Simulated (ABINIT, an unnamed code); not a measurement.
## HCl (Imm2): changed settings of a GW run in ABINIT

Aim: change inputs of a GW run on HCl (Imm2) and see what moves.

Program: ABINIT 10.8.3. Level of theory: LDA and many-body steps on it, plane waves. Results are calculated unless marked as measured.

### Step 1. The starting structure

Symmetry: Imm2, No. 44, orthorhombic system. The conventional cell has a = 4.251 Å, b = 5.748 Å, c = 4.344 Å, α = 90.00°, β = 90.00°, γ = 90.00°. H has 1 Cl at 1.28 Å nearest. Cl has 1 H at 1.28 Å nearest. Farther neighbours and most contacts between anions are not listed.

The cell and positions are those that the Materials Project relaxed with its own functionals (PBE, PBE+U or r2SCAN), kept fixed.

### Step 2. Screening, 4×4×4 mesh, 68 bands, screening to 141.5 eV

This step: ABINIT 10.8.3; RPA screening on LDA, plane waves, norm-conserving pseudopotentials.

The RPA dielectric matrix is built and inverted for each q.

File run.abi:

```
acell 3*1.0 Angstrom
rprim 
  -2.125369000000 2.874181000000 2.171904000000
  2.125369000000 -2.874181000000 2.171904000000
  2.125369000000 2.874181000000 -2.171904000000
ntypat 2
znucl 1 17
natom 2
typat 1 2
xred 
  0.686524000000 0.686524000000 0.000000000000
  0.981476000000 0.981476000000 0.000000000000
pp_dirpath "pseudos"
pseudos "H.upf, Cl.upf"
ecut 31
ngkpt 4 4 4
nshiftk 1
shiftk 0 0 0
kptopt 1
chksymbreak 0
istwfk *1
occopt 1
irdwfk 1
optdriver 3
nband 68
ecuteps 5.2
inclvkb 2
awtr 1
symchi 1
indata_prefix "in"
outdata_prefix "out"
tmpdata_prefix "tmp"
```

The run is started by

```
> OMP_NUM_THREADS=1 mpirun -n 4 abinit run.abi > log
```

Output:

```text
.Version 10.8.3 of ABINIT. v10.8.2 released Aug 2026.

 Symmetries : space group Im m 2 (# 44); Bravais oI (body-center ortho.)
[... echo of the input left out ...]
== DATASET  1 ==================================================================
-   mpi_nproc: 4, omp_nthreads: 1 (-1 if OMP is not activated)

--- !DatasetInfo
iteration_state: {dtset: 1, }
dimensions: {natom: 2, nkpt: 18, mband: 68, nsppol: 1, nspinor: 1, nspden: 1, mpw: 2970, }
cutoff_energies: {ecut:  31.0, pawecutdg:  -1.0, }
electrons: {nelect:   8.00000000E+00, charge:   0.00000000E+00, occopt:   1.00000000E+00, tsmear:   1.00000000E-02, }

 SCREENING: Calculation of the susceptibility and dielectric matrices

 Based on a program developped by R.W. Godby, V. Olevano, G. Onida, and L. Reining.
 Incorporated in ABINIT by V. Olevano, G.-M. Rignanese, and M. Torrent.
.Using double precision arithmetic ; gwpc =  8

[... cell and pseudopotentials left out ...]
--------------------------------------------------------------------------------

 ==== K-mesh for the wavefunctions ====
 Number of points in the irreducible wedge :    18
[... list of points left out ...]
 Together with  4 symmetry operations and time-reversal symmetry
 yields    64 points in the full Brillouin Zone.

 ==== Q-mesh for the screening function ====
 Number of points in the irreducible wedge :    18
[... list of points left out ...]
 Together with  4 symmetry operations and time-reversal symmetry
 yields    64 points in the full Brillouin Zone.

 setmesh: FFT mesh size selected  =    24x   24x   24
          total number of points  =        13824

 vcoul_init : cutoff-mode = AUXILIARY_FUNCTION
 q-points for optical limit:   1
     1)      0.000010    0.000020    0.000030

- screening: taking advantage of time-reversal symmetry
- Maximum band index for partially occupied states nbvw = 4
- Remaining bands to be divided among processors   nbcw = 64
- Number of bands treated by each node ~16

 Number of electrons calculated from density =    8.0000; Expected =    8.0000
 average of density, n =  0.022338
 r_s =    2.2027
 omega_plasma =   14.4171 [eV]

 calculating chi0 at frequencies [eV] :
  1    0.000000E+00    0.000000E+00
  2    0.000000E+00    1.441709E+01

--------------------------------------------------------------------------------
  q-point number  1        q = ( 0.000000, 0.000000, 0.000000) [r.l.u.]
--------------------------------------------------------------------------------
[... chi0 elements left out ...]
 For q-point:  0.000010 0.000020 0.000030
  dielectric constant =   1.7845
  dielectric constant without local fields =   2.1166

  Average fulfillment of the sum rule on Im[epsilon] for q-point    1 :     70.81  [%]
[... wings left out ...]
  q-point number  2        q = ( 0.250000, 0.000000, 0.000000) [r.l.u.]
--------------------------------------------------------------------------------
[... chi0 elements left out ...]
  Average fulfillment of the sum rule on Im[epsilon] for q-point    2 :     80.65  [%]

 [... 16 further q-points ...]
```

It took 16 s on 4 MPI ranks of Intel Xeon Platinum 8488C (Sapphire Rapids), shared host; peak memory 0.68 GiB; 64 s of CPU time.

This step gave:

```
ε∞ with local fields, on this mesh, along the program's q direction : 1.784
the same without local fields                                       : 2.117
plasma frequency                                                    : 14.42 eV
plane waves in the screening matrix                                 : 189
```

Local fields lower ε∞ by 16 %. On a Γ-centred mesh this coarse the value itself is usually too large, while a short band sum pulls it down.

### Step 3. Base

The self-energy is evaluated for the states that the input lists, and the levels follow from it, in one-shot runs by the linearised quasiparticle equation.

This step: G0W0 on LDA, plane waves, norm-conserving pseudopotentials.

run.abi: that of step 2 with these lines changed.

```diff
@@ -23,8 +23,15 @@
 irdwfk 1
-optdriver 3
+optdriver 4
 nband 68
+gwcalctyp 0
+ecutsigx 31
+symsigma 1
+nkptgw 1
+kptgw 
+  0.0000000000 0.0000000000 0.0000000000
+bdgw 
+  3 6
 ecuteps 5.2
-inclvkb 2
-awtr 1
-symchi 1
+irdscr 1
+ppmodel 1
 indata_prefix "in"
```

Output:

```text
.Version 10.8.3 of ABINIT. v10.8.2 released Aug 2026.

 Symmetries : space group Im m 2 (# 44); Bravais oI (body-center ortho.)
[... echo of the input left out ...]
== DATASET  1 ==================================================================
-   mpi_nproc: 4, omp_nthreads: 1 (-1 if OMP is not activated)

--- !DatasetInfo
iteration_state: {dtset: 1, }
dimensions: {natom: 2, nkpt: 18, mband: 68, nsppol: 1, nspinor: 1, nspden: 1, mpw: 2970, }
cutoff_energies: {ecut:  31.0, pawecutdg:  -1.0, }
electrons: {nelect:   8.00000000E+00, charge:   0.00000000E+00, occopt:   1.00000000E+00, tsmear:   1.00000000E-02, }

 SIGMA: Calculation of the GW corrections

 Based on a program developped by R.W. Godby, V. Olevano, G. Onida, and L. Reining.
 Incorporated in ABINIT by V. Olevano, G.-M. Rignanese, and M. Torrent.
.Using double precision arithmetic ; gwpc =  8

[... cell and pseudopotentials left out ...]
--------------------------------------------------------------------------------

 ==== K-mesh for the wavefunctions ====
 Number of points in the irreducible wedge :    18
[... list of points left out ...]
 Together with  4 symmetry operations and time-reversal symmetry
 yields    64 points in the full Brillouin Zone.

 ==== Q-mesh for screening function ====
 Number of points in the irreducible wedge :    18
[... list of points left out ...]
 Together with  4 symmetry operations and time-reversal symmetry
 yields    64 points in the full Brillouin Zone.

 vcoul_init : cutoff-mode = AUXILIARY_FUNCTION
 q-points for optical limit:   1
     1)      0.000010    0.000020    0.000030
 setmesh: FFT mesh size selected  =    45x   45x   45
          total number of points  =        91125

 Number of electrons calculated from density =    8.0000; Expected =    8.0000
 average of density, n =  0.022338
 r_s =    2.2027
 omega_plasma =   14.4171 [eV]

 === KS Band Gaps ===
  >>>> For spin  1
   Minimum direct gap =   4.8039 [eV], located at k-point      :   0.0000  0.0000  0.0000
   Fundamental gap    =   4.8039 [eV], Top of valence bands at :   0.0000  0.0000  0.0000
                                       Bottom of conduction at :   0.0000  0.0000  0.0000
 SIGMA fundamental parameters:
 PLASMON POLE MODEL  1
 number of plane-waves for SigmaX                 2929
 number of plane-waves for SigmaC and W            189
 number of plane-waves for wavefunctions          2929
 number of bands                                    68
 number of independent spin polarizations            1
 number of spinorial components                      1
 number of k-points in IBZ                          18
 number of q-points in IBZ                          18
 number of symmetry operations                       4
 number of k-points in BZ                           64
 number of q-points in BZ                           64
 number of frequencies for dSigma/dE                 9
 frequency step for dSigma/dE [eV]                0.25
 number of omega for Sigma on real axis              0
 max omega for Sigma on real axis  [eV]           0.00
 zcut for avoiding poles [eV]                     0.10

 EPSILON^-1 parameters (SCR file):
 dimension of the eps^-1 matrix on file            189
 dimension of the eps^-1 matrix used               189
 number of plane-waves for wavefunctions          2929
 number of bands                                    68
 number of q-points in IBZ                          18
 number of frequencies                               2
 number of real frequencies                          1
 number of imag frequencies                          1

 matrix elements of self-energy operator (all in [eV])

 Perturbative Calculation

--- !SelfEnergy_ee
iteration_state: {dtset: 1, }
kpoint     : [   0.000,    0.000,    0.000, ]
spin       : 1
KS_gap     :    4.804
QP_gap     :    9.116
Delta_QP_KS:    4.312
data: !SigmaeeData |
     Band     E0 <VxcDFT>   SigX SigC(E0)      Z dSigC/dE  Sig(E)    E-E0       E
        3  -4.126 -14.190 -19.043   1.698   0.823  -0.216 -16.785  -2.595  -6.721
        4  -4.116 -14.184 -19.052   1.695   0.823  -0.216 -16.794  -2.610  -6.727
        5   0.687  -7.481  -3.244  -2.297   0.878  -0.139  -5.778   1.702   2.390
        6   4.450  -9.304  -4.337  -2.402   0.864  -0.157  -7.087   2.217   6.667

== END DATASET(S) ==============================================================
================================================================================

 -outvars: echo values of variables after computation  --------
           etotal      0.0000000000E+00
            nband          68
             nkpt          18
          spgroup          44
 [... the other variables as echoed above ...]

 Calculation completed.
```

Run time: 3.9 s. Hardware: 4 MPI ranks; peak memory 0.67 GiB; 15 s of CPU time.

This step gave:

| Quantity | Value |
| --- | --- |
| G0W0 gap on the points computed | 9.111 eV |
| starting gap on the mesh | 4.804 eV |
| k of the valence top | 0, 0, 0 |
| k of the conduction bottom | 0, 0, 0 |
| Z at the valence top | 0.823 |
| Z at the conduction bottom | 0.878 |
| least direct G0W0 gap on the computed points | 9.111 eV |

The gap on the mesh goes from 4.80 eV to 9.11 eV, a correction of +4.31 eV.

### Step 4. Unknown plasmon-pole model

run.abi: that of step 3 with these lines changed.

```diff
@@ -35,3 +35,3 @@
 irdscr 1
-ppmodel 1
+ppmodel 7
 indata_prefix "in"
```

Output:

```text
.Version 10.8.3 of ABINIT. v10.8.2 released Aug 2026.

 Symmetries : space group Im m 2 (# 44); Bravais oI (body-center ortho.)
================================================================================
 Values of the parameters that define the memory need of the present run
     intxc =       0    ionmov =       0      iscf =       7    lmnmax =       6
     lnmax =       6     mgfft =      40  mpssoang =       3    mqgrid =    3001
     natom =       2  nloc_mem =       1    nspden =       1   nspinor =       1
    nsppol =       1      nsym =       4    n1xccc =    2501    ntypat =       2
    occopt =       1   xclevel =       1
-    mband =          68        mffmem =           1         mkmem =           5
       mpw =        2970          nfft =       64000          nkpt =          18
================================================================================
  Rough estimation (10% accuracy) of disk space for files :
================================================================================

--------------------------------------------------------------------------------
------------- Echo of variables that govern the present computation ------------
--------------------------------------------------------------------------------
 -outvars: echo values of preprocessed input variables --------
            acell      1.8897261259E+00  1.8897261259E+00  1.8897261259E+00 Bohr

             bdgw           3       6
      chksymbreak           0
             ecut      3.10000000E+01 Hartree
          ecuteps      5.20000000E+00 Hartree
         ecutsigx      3.10000000E+01 Hartree
          ecutwfn      3.10000000E+01 Hartree
-          fftalg         312
           irdscr           1
           irdwfk           1

              ixc       -1012
[...]
--- l  ekb(1:nproj) -->
[...]
1   -0.275071
 pspatm: atomic psp has been read  and splines computed

- Cl Generated using ONCVPSP code by D. R. Hamann
- 17.00000   7.00000  180309                  znucl, zion, pspdat
12 -1012 2 -1 1016                            pspcod,pspxc,lmax,lloc,mmax
     nproj     2     2     2
  pspatm : epsatm=    8.88507506
         --- l  ekb(1:nproj) -->
[...]
1    3.854313    1.104197
             2   -2.920207   -0.831515
 pspatm: atomic psp has been read  and splines computed

   7.39157898E+01                                ecore*ucvol(ha*bohr**3)
--------------------------------------------------------------------------------

 ==== K-mesh for the wavefunctions ====
 Number of points in the irreducible wedge :    18
 Reduced coordinates and weights :

     1)     0.00000000E+00  0.00000000E+00  0.00000000E+00       0.01563
     2)     2.50000000E-01  0.00000000E+00  0.00000000E+00       0.06250
     3)     5.00000000E-01  0.00000000E+00  0.00000000E+00       0.03125
[...]
Together with  4 symmetry operations and time-reversal symmetry
 yields    64 points in the full Brillouin Zone.

 ==== Q-mesh for screening function ====
 Number of points in the irreducible wedge :    18
 Reduced coordinates and weights :

[...]
17)    -2.50000000E-01 -2.50000000E-01  2.50000000E-01       0.03125
    18)     5.00000000E-01  5.00000000E-01  5.00000000E-01       0.01563

 Together with  4 symmetry operations and time-reversal symmetry
 yields    64 points in the full Brillouin Zone.

 vcoul_init : cutoff-mode = AUXILIARY_FUNCTION
 q-points for optical limit:   1
     1)      0.000010    0.000020    0.000030
 setmesh: FFT mesh size selected  =    45x   45x   45
          total number of points  =        91125

 Number of electrons calculated from density =    8.0000; Expected =    8.0000
 average of density, n =  0.022338
 r_s =    2.2027
 omega_plasma =   14.4171 [eV]

--- !BUG
message: |
    Wrong ppm%model: 7

--- !BUG
message: |
    Wrong ppm%model: 7

--- from the log ---
Wrong ppm%model: 7
```

It took 1.7 s on 4 MPI ranks; peak memory 0.13 GiB.

The run stopped with an error after 1.7 s.

The program's words: Wrong ppm%model: 7

The fault put into this input: unknown plasmon-pole model.

### Step 5. Side by side

Times are wall times on 4 MPI ranks of Intel Xeon Platinum 8488C (Sapphire Rapids), shared host, good to a factor of about two. A run's time includes the screening step that it read.

```
 run   mesh  bands  screening cutoff (eV)  DFT gap (eV)  gap on the mesh (eV)  direct (eV)  ε∞ used  time
base  4×4×4     68                  141.5         4.804                 9.111        9.111     1.78  20 s
```

### Step 6. Results

| Quantity | Value |
| --- | --- |
| base | 9.111 eV |
| known limits | not at the basis limit; coarse k mesh |

Bands and cutoff are finite, so the gap is not at the basis limit. The miss can reach some tenths of an eV and take either sign; the mesh is an error of its own. In the G0W0 run levels were corrected at 1 k point alone, so a gap called «on the mesh» is the least over those, and an edge elsewhere would be missed. The 4×4×4 mesh is coarse for this cell, which bears on the long-range parts of exchange and screening.

[Paths, hosts, dates, memory and timing lines, banners, echoed tables and standing remarks are left out of the program output.]

[Logs are printed without paths, hosts, clocks, repeated set-up lines and the standing remarks that a program may print on its own settings, such as how far it seeks lower states.]

[Runs of the session that timed out or met a known fault of the program may be left out.]

[Hosts, paths, dates, database ids (printed as entryN), source tags and the programs' standing remarks are cut or masked in the printed files.]

[G0W0 gaps are taken among the corrected bands and points alone; a level outside them can change the order at an edge.]

[Where the unnamed code stands beside ABINIT at settings called matched, ABINIT's density can come from a denser mesh and the files from another edition; pairs whose starting gaps differed by over 0.03 eV were left out, so agreement reads better than it is.]
